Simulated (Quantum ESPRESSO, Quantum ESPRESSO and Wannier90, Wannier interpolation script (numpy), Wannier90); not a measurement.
**MnSe: Hall response under strain**

Aim: follow the Hall conductivities of MnSe as the cell is strained.

Program: Quantum ESPRESSO and Wannier90. Level of theory: PBE with U = 4 eV on Mn, plane waves, spinors with spin–orbit coupling; Wannier interpolation. Results are calculated unless marked as measured.

The database entry behind the starting cell differs from later determinations by our own check (about 0.4 % short), so it need not match the best structure at ambient conditions.

**1. The structure**

The structure is cubic, space group Fm-3m (No. 225). The conventional cell has a = 5.440 Å, b = 5.440 Å, c = 5.440 Å, α = 90.00°, β = 90.00°, γ = 90.00°. Mn has 6 Se at 2.72 Å nearest. Nearest to Se lie 6 Mn at 2.72 Å. Farther neighbours and most contacts between anions are not listed.

Structure file:

```cif
data_structure
_symmetry_space_group_name_H-M 'P 1'
_symmetry_Int_Tables_number 1
_cell_length_a 3.8467
_cell_length_b 3.8467
_cell_length_c 3.8467
_cell_angle_alpha 60.000
_cell_angle_beta 60.000
_cell_angle_gamma 60.000
_cell_volume 40.25
loop_
_atom_site_label
_atom_site_type_symbol
_atom_site_fract_x
_atom_site_fract_y
_atom_site_fract_z
_atom_site_occupancy
Mn1 Mn 0.00000 0.00000 0.00000 1
Se2 Se 0.50000 0.50000 0.50000 1
```

The cell is taken from the Crystallography Open Database. 

**2. SCF on spinors, Quantum ESPRESSO**

Anomalous and spin Hall currents need spin–orbit coupling here, so the states are spinors from the start. The run fixes the density and the energy scale for the windows of the Wannier step. With the coupling on, the direction of the moments lowers the symmetry and decides which components may be finite.

Starting order: parallel moments, majority spin along (0.00, 0.00, 1.00).

The input, scf.in:

```
&control
  calculation = 'scf', prefix = 'w', outdir = './tmp', pseudo_dir = './pseudo'
/
&system
  ibrav = 0, nat = 2, ntyp = 2
  ecutwfc = 82
  occupations = 'smearing', smearing = 'fd', degauss = 0.003675
  nbnd = 41
  noncolin = .true., lspinorb = .true.
  starting_magnetization(1) = 0.450, angle1(1) = 0.0000, angle2(1) = 0.0000
/
&electrons
  conv_thr = 1e-09, mixing_beta = 0.4, mixing_mode = 'plain', electron_maxstep = 100
/
CELL_PARAMETERS angstrom
 0.00000000 2.72000000 2.72000000
 2.72000000 0.00000000 2.72000000
 2.72000000 2.72000000 0.00000000
ATOMIC_SPECIES
 Mn 1.0 Mn.upf
 Se 1.0 Se.upf
ATOMIC_POSITIONS crystal
 Mn 0.00000000 0.00000000 0.00000000
 Se 0.50000000 0.50000000 0.50000000
K_POINTS automatic
 7 7 7 0 0 0
HUBBARD ortho-atomic
 U Mn-3d 4.0
```

The run is started by

```sh
> OMP_NUM_THREADS=1 mpirun -n 4 pw.x -nk 4 -in scf.in > scf.out
```

The log of the run:

```text
[excerpt: banner, timings and solver notes left out]
Program PWSCF v.7.5 starts
     bravais-lattice index     =            0
     lattice parameter (alat)  =       7.2691  a.u.
     unit-cell volume          =     271.6022 (a.u.)^3
     number of atoms/cell      =            2
     number of atomic types    =            2
     number of electrons       =        31.00
     number of Kohn-Sham states=           41
[...]
Note: The following floating-point exceptions are signalling: IEEE_UNDERFLOW_FLAG
Note: The following floating-point exceptions are signalling: IEEE_UNDERFLOW_FLAG
Note: The following floating-point exceptions are signalling: IEEE_UNDERFLOW_FLAG
Note: The following floating-point exceptions are signalling: IEEE_UNDERFLOW_FLAG
Note: The following floating-point exceptions are signalling: IEEE_UNDERFLOW_FLAG
Note: The following floating-point exceptions are signalling: IEEE_UNDERFLOW_FLAG
[key lines of the parts left out:]
total magnetization       =    -0.00     0.00     5.00 Bohr mag/cell
!    total energy              =    -460.24249046 Ry
the Fermi energy is    11.6873 ev
convergence has been achieved in  12 iterations
```

Elapsed: 69 s, on 4 MPI ranks of Arm Neoverse V2, shared host; 4.6 min of CPU time.

Numbers from this step:

* Fermi energy: 11.69 eV
* magnetization: 0, 0, 5 μB
* absolute magnetization: 5 μB

The run ends ferromagnetic, in the typed pattern.

**3. States on the Wannier mesh**

This interface needs every point of a uniform mesh, without symmetry, and many empty states for the outer window.

The input, nscf.in:

```
&control
  calculation = 'nscf', prefix = 'w', outdir = './tmp', pseudo_dir = './pseudo', verbosity = 'low'
/
&system
  ibrav = 0, nat = 2, ntyp = 2
  ecutwfc = 82
  occupations = 'smearing', smearing = 'fd', degauss = 0.003675
  nbnd = 50
  noncolin = .true., lspinorb = .true.
  starting_magnetization(1) = 0.450, angle1(1) = 0.0000, angle2(1) = 0.0000
  nosym = .true., noinv = .true.
/
&electrons
  conv_thr = 1e-09, mixing_beta = 0.4, mixing_mode = 'plain', electron_maxstep = 100, diago_full_acc = .true.
/
CELL_PARAMETERS angstrom
 0.00000000 2.72000000 2.72000000
 2.72000000 0.00000000 2.72000000
 2.72000000 2.72000000 0.00000000
ATOMIC_SPECIES
 Mn 1.0 Mn.upf
 Se 1.0 Se.upf
ATOMIC_POSITIONS crystal
 Mn 0.00000000 0.00000000 0.00000000
 Se 0.50000000 0.50000000 0.50000000
K_POINTS crystal
125
 0.0000000000 0.0000000000 0.0000000000 0.00800000
 0.0000000000 0.0000000000 0.2000000000 0.00800000
 0.0000000000 0.0000000000 0.4000000000 0.00800000
 ... (the rest of the uniform mesh)
HUBBARD ortho-atomic
 U Mn-3d 4.0
```

The run is started by

```sh
> OMP_NUM_THREADS=1 mpirun -n 4 pw.x -nk 4 -in nscf.in > nscf.out
```

The log of the run:

```text
[excerpt: banner, timings and solver notes left out]
[banner, memory and clock lines left out]
     bravais-lattice index     =            0
     lattice parameter (alat)  =       7.2691  a.u.
     unit-cell volume          =     271.6022 (a.u.)^3
     number of atoms/cell      =            2
     number of atomic types    =            2
     number of electrons       =        31.00
     number of Kohn-Sham states=           50
     kinetic-energy cutoff     =      82.0000  Ry
     charge density cutoff     =     328.0000  Ry
[...]
Hubbard U routines
Note: The following floating-point exceptions are signalling: IEEE_UNDERFLOW_FLAG
Note: The following floating-point exceptions are signalling: IEEE_UNDERFLOW_FLAG
Note: The following floating-point exceptions are signalling: IEEE_UNDERFLOW_FLAG
Note: The following floating-point exceptions are signalling: IEEE_UNDERFLOW_FLAG
Note: The following floating-point exceptions are signalling: IEEE_UNDERFLOW_FLAG
Note: The following floating-point exceptions are signalling: IEEE_UNDERFLOW_FLAG
Note: The following floating-point exceptions are signalling: IEEE_UNDERFLOW_FLAG
[key lines of the parts left out:]
the Fermi energy is    11.7767 ev
```

Run time: 2.4 min. Hardware: 4 MPI ranks; 9.4 min of CPU time.

**4. Overlaps, projections and spin matrices**

Overlaps between neighbouring points give spreads and the position operator; the spin matrices serve the spin current.

The input, pw2wan.in:

```
&inputpp
  outdir = './tmp', prefix = 'w', seedname = 'w'
  write_mmn = .true., write_amn = .true., write_spn = .true., spn_formatted = .true.
/
```

The run is started by

```sh
> OMP_NUM_THREADS=1 mpirun -n 4 pw2wannier90.x -in pw2wan.in > pw2wannier90.out
```

The log of the run:

```text
[excerpt: banner, timings and solver notes left out]
[banner, memory and clock lines left out]
     Reading nscf_save data
     ./tmp/w.save/
     IMPORTANT: XC functional enforced from input :
     Exchange-correlation= PBE
                           (   1   4   3   4   0   0   0)
     Any further DFT definition will be discarded
     Please, verify this is what you really want
     Reading collected, re-writing distributed wavefunctions
      Spin CASE ( non-collinear )
  Wannier mode is: standalone
  -----------------
  *** Reading nnkp
  -----------------
[...]
0.000000    0.000000    0.000000  2  1  1    1.000000
[... cut ...]
  *** Compute  A projections
  Number of local k points =      125
  AMN calculated
  ---------------
  *** Compute  M
  ---------------
  Number of local k points =      125
  MMN calculated
  ------------------
  *** Compute  Spin
  ------------------
  Number of local k points =      125
  SPIN calculated
  *** Orbital terms are not computed
  *** SHC terms are not computed
  ----------------
  *** Write bands
  ----------------
  *** Plot info is not printed
  *** Parity info is not printed
  ------------
  *** Stop pp
  ------------
     Internal routines:
     Internal routines:
```

The job ended after 30 s (4 MPI ranks).

**5. Wannier90**

The subspace is chosen for smoothness across the zone with the frozen states kept; with no localisation steps the functions are the projections of the trial orbitals on that subspace.

The input, w.win:

```
num_wann = 20
num_bands = 32
exclude_bands = 1-18
dis_win_max = 22.35
dis_froz_max = 13.56
dis_num_iter = 100
dis_conv_tol = 1e-7
dis_mix_ratio = 0.8
num_iter = 0
conv_tol = 1e-6
conv_window = 4
num_print_cycles = 50
guiding_centres = true
spinors = true
spn_formatted = true
write_u_matrices = true
begin projections
f=0.000000,0.000000,0.000000:s;d
f=0.500000,0.500000,0.500000:s;p
end projections
begin unit_cell_cart
ang
 0.00000000 2.72000000 2.72000000
 2.72000000 0.00000000 2.72000000
 2.72000000 2.72000000 0.00000000
end unit_cell_cart
begin atoms_frac
Mn 0.00000000 0.00000000 0.00000000
Se 0.50000000 0.50000000 0.50000000
end atoms_frac
mp_grid = 5 5 5
begin kpoints
 0.0000000000 0.0000000000 0.0000000000
 0.0000000000 0.0000000000 0.2000000000
 0.0000000000 0.0000000000 0.4000000000
 ... (the rest of the uniform mesh)
end kpoints
```

The run is started by

```sh
> OMP_NUM_THREADS=1 mpirun -n 4 wannier90.x w > wannier90.out
```

The log of the run:

```text
[excerpt: banners, tables of k-points and intermediate centres left out]
                                    SYSTEM
                                    ------
                              Lattice Vectors (Ang)
                    a_1     0.000000   2.720000   2.720000
                    a_2     2.720000   0.000000   2.720000
                    a_3     2.720000   2.720000   0.000000
                   Unit Cell Volume:      40.24730  (Ang^3)
                        Reciprocal-Space Vectors (Ang^-1)
                    b_1    -1.154997   1.154997   1.154997
[...]
 All done: wannier90 exiting
```

Numbers from this step:

```yaml
gauge_invariant_spread: 23.25 Å²
diagonal_spread: 1.06e-4 Å²
off_diagonal_spread: 6.306 Å²
total_spread: 29.55 Å²
```

Interpolated by postw90 (geninterp) along a path through the zone, the model misses the run's bands near the Fermi energy by 57 meV r.m.s. (235 meV at most).

**6. Sums over the zone**

The Berry curvature peaks sharply where spin–orbit coupling splits states near the Fermi energy, so the sum is repeated on finer meshes, and a temperature smooths the occupation step.

A script takes Wannier90's subspace and gauge as they are, with no iterations of its own, and reads the exact spin matrices. Pairs of states closer than 0.02 eV are damped in the spin and orbital sums (the key broadening serves the optics alone). Meshes are rounded to multiples of the Wannier mesh, and the results are averaged over the point group, which imposes its zeros and equalities. Vectors are given as (σ_yz, σ_zx, σ_xy). The axis is that of the majority spin, which the programs print as a positive magnetization (up less down electrons); the magnetic moment of electrons points against their spin, so papers that count along it give the other sign.

The input, berry.in:

```
seed = w
model = wannier90
reduce_mesh = true
fermi_energy = 11.65334
temperature = 100
threads = 4
moments = 0.000 0.000 4.572  0.000 0.000 0.083
meshes = 30 30 30  65 65 65  100 100 100
outer_window = -2.99 22.35
frozen_window = -2.99 13.56
broadening = 0.05
plane = -0.5 -0.5 -0.0  1 0 0  0 1 0
plane_points = 61
filled_bands = 13
```

The run is started by

```sh
> python berry.py berry.in
```

The log of the run:

```text
Wannier interpolation of Berry-phase quantities

 bands 32, functions 20, k-points 125 (5 5 5), neighbours 8
 states in the outer window: 26 to 31; frozen: 13 to 19
 subspace: Omega_I = 23.2484 A^2 [...]; least singular value of the projections 3.90e-01; [...]; share on the trial orbitals 0.9793
 total spread 29.5547 A^2
   n      centre (A)                     spread (A^2)
   1    0.0000    0.0000    0.0000     2.7737
   2    0.0000    0.0000    0.0000     3.5160
   3    0.0000    0.0000    0.0000     0.5765
   4    0.0000    0.0000    0.0000     0.6923
   5    0.0000    0.0000    0.0000     0.5893
   6    0.0000    0.0000    0.0000     1.0224
[...]
sums are averaged over 16 operations of the point group (8 with time reversal)
 model ready after 1 s

 anomalous Hall conductivity at the Fermi level (S/cm)
   mesh            T = 0: yz          zx          xy    |  T: yz          zx          xy       seconds   points summed
   30   30   30          0.0         0.0        -0.1  |         0.0         0.0        -0.1       4.9     27000
   65   65   65          0.0         0.0        -0.1  |         0.0         0.0        -0.1       4.5     24500
  100  100  100          0.0         0.0        -0.1  |         0.0         0.0        -0.1      14.5     80125
 mesh 30 30 30: spin Hall z:xy x:yz y:zx       0.8      -3.0      -3.0; orbital    -152.3    -152.0    -152.1; Nernst   0.000   0.000   0.000
 mesh 65 65 65: spin Hall z:xy x:yz y:zx       0.8      -3.0      -3.0; orbital    -152.3    -152.0    -152.1; Nernst   0.000   0.000   0.000
 mesh 100 100 100: spin Hall z:xy x:yz y:zx       0.8      -3.0      -3.0; orbital    -152.3    -152.0    -152.1; Nernst   0.000   0.000   0.000
 largest part removed by the averaging on the shifted mesh 30 30 30 (noise of model and mesh): ahc 0, shc 0, ohc 0

 at the Fermi level, T = 100 K: states below 13.001, density of states 0.020 /eV a cell
[...]
plasma energies xx yy zz (eV):    0.394    0.394    0.395
 spin moment of the model (muB):    0.000    0.000    5.000
 orbital moment about the atoms (muB):   0.0000   0.0000   0.0108
 spin Hall conductivity ((hbar/e) S/cm); rows current, columns field
   x         0.0        0.0        0.0
             0.0        0.0       -3.0
             0.0        3.0        0.0
   y         0.0        0.0        3.0
             0.0        0.0        0.0
            -3.0        0.0        0.0
   z         0.0        0.8        0.0
            -0.8        0.0        0.0
             0.0        0.0        0.0
 orbital (atom-centred) Hall conductivity ((hbar/e) S/cm); rows current, columns field
   x         0.0        0.0        0.0
             0.0        0.0     -152.0
             0.0      152.1        0.0
   y         0.0        0.0      152.0
             0.0        0.0        0.0
          -152.1        0.0        0.0
   z         0.0     -152.3        0.0
           152.3        0.0        0.0
             0.0        0.0        0.0
[...]
curvature map on 61 x 61 points: largest |Omega| x y z (A^2)        0.3        0.3        2.7

 hybrid Wannier centres of the lowest 13 bands of the model
   normal  place   least direct gap (eV)   Chern number
   b1      0.0          2.040                  0
   b1      0.5          2.564                  0
   b2      0.0          2.040                  0
   b2      0.5          2.564                  0
   b3      0.0          2.040                  0
   b3      0.5          2.569                  0

 done after 32 s
```

The job ended after 32 s (4 threads; peak memory 0.23 GiB; 1.7 min of CPU time).

The model misses the run's bands near the Fermi energy by more than 50 meV r.m.s. or 400 meV, so its sums are not taken as properties.

This step gave:

* least singular value of the projections: 0.3897
* miss along the path near the Fermi energy, r.m.s.: 0.057 eV
* miss along the path near the Fermi energy, largest: 0.2352 eV

**7. The state with spin–orbit coupling, Quantum ESPRESSO**

The cell is changed (axial strain +0.020, counted from the unstrained cell), and the chain is run anew.

Starting order: parallel moments, majority spin along (0.00, 0.00, 1.00).

The cell differs from the one that the last finished run ended in (a 3.847 → 3.867 Å, b 3.847 → 3.867 Å, c 3.847 → 3.809 Å, α 60.0 → 60.5°, β 60.0 → 60.5°, γ 60.0 → 59.0°).

scf.in: that of step 2 with these lines changed.

```diff
@@ -15,5 +15,5 @@
 CELL_PARAMETERS angstrom
- 0.00000000 2.72000000 2.72000000
- 2.72000000 0.00000000 2.72000000
- 2.72000000 2.72000000 0.00000000
+ 0.00000000 2.69320132 2.77440000
+ 2.69320132 0.00000000 2.77440000
+ 2.69320132 2.69320132 0.00000000
 ATOMIC_SPECIES
```

The run is started by

```sh
> OMP_NUM_THREADS=1 mpirun -n 4 pw.x -nk 4 -in scf.in > scf.out
```

The log of the run:

```text
[excerpt: banner, timings and solver notes left out]
[banner, memory and clock lines left out]
     bravais-lattice index     =            0
     lattice parameter (alat)  =       7.3068  a.u.
     unit-cell volume          =     271.6022 (a.u.)^3
     number of atoms/cell      =            2
     number of atomic types    =            2
     number of electrons       =        31.00
[...]
Note: The following floating-point exceptions are signalling: IEEE_UNDERFLOW_FLAG
Note: The following floating-point exceptions are signalling: IEEE_UNDERFLOW_FLAG
Note: The following floating-point exceptions are signalling: IEEE_UNDERFLOW_FLAG
Note: The following floating-point exceptions are signalling: IEEE_UNDERFLOW_FLAG
Note: The following floating-point exceptions are signalling: IEEE_UNDERFLOW_FLAG
Note: The following floating-point exceptions are signalling: IEEE_UNDERFLOW_FLAG
[key lines of the parts left out:]
total magnetization       =     0.00     0.00     5.00 Bohr mag/cell
!    total energy              =    -460.24191773 Ry
the Fermi energy is    11.7112 ev
convergence has been achieved in  12 iterations
```

It took 68 s on 4 MPI ranks; 4.6 min of CPU time.

This step gave:

- Fermi energy: 11.71 eV
- magnetization: 0, 0, 5 μB
- absolute magnetization: 5 μB

The run ends ferromagnetic, in the typed pattern.

(Continued in part 2 of 2.)

[Logs and program files are shortened in this print: banners, set-up blocks, solver, clock and traceback lines can be left out without a mark of their own.]

[Logs are printed without paths, hosts, clocks, repeated set-up lines and the standing remarks that a program may print on its own settings, such as how far it seeks lower states.]

[Hosts, paths, dates, database ids (printed as entryN), source tags and the programs' standing remarks are cut or masked in the printed files.]

[Where a cell is said to come from a database of computed structures, the database is the Materials Project.]

[Lattice constants of own cells that a recipe calls measured were typed without a cited source.]
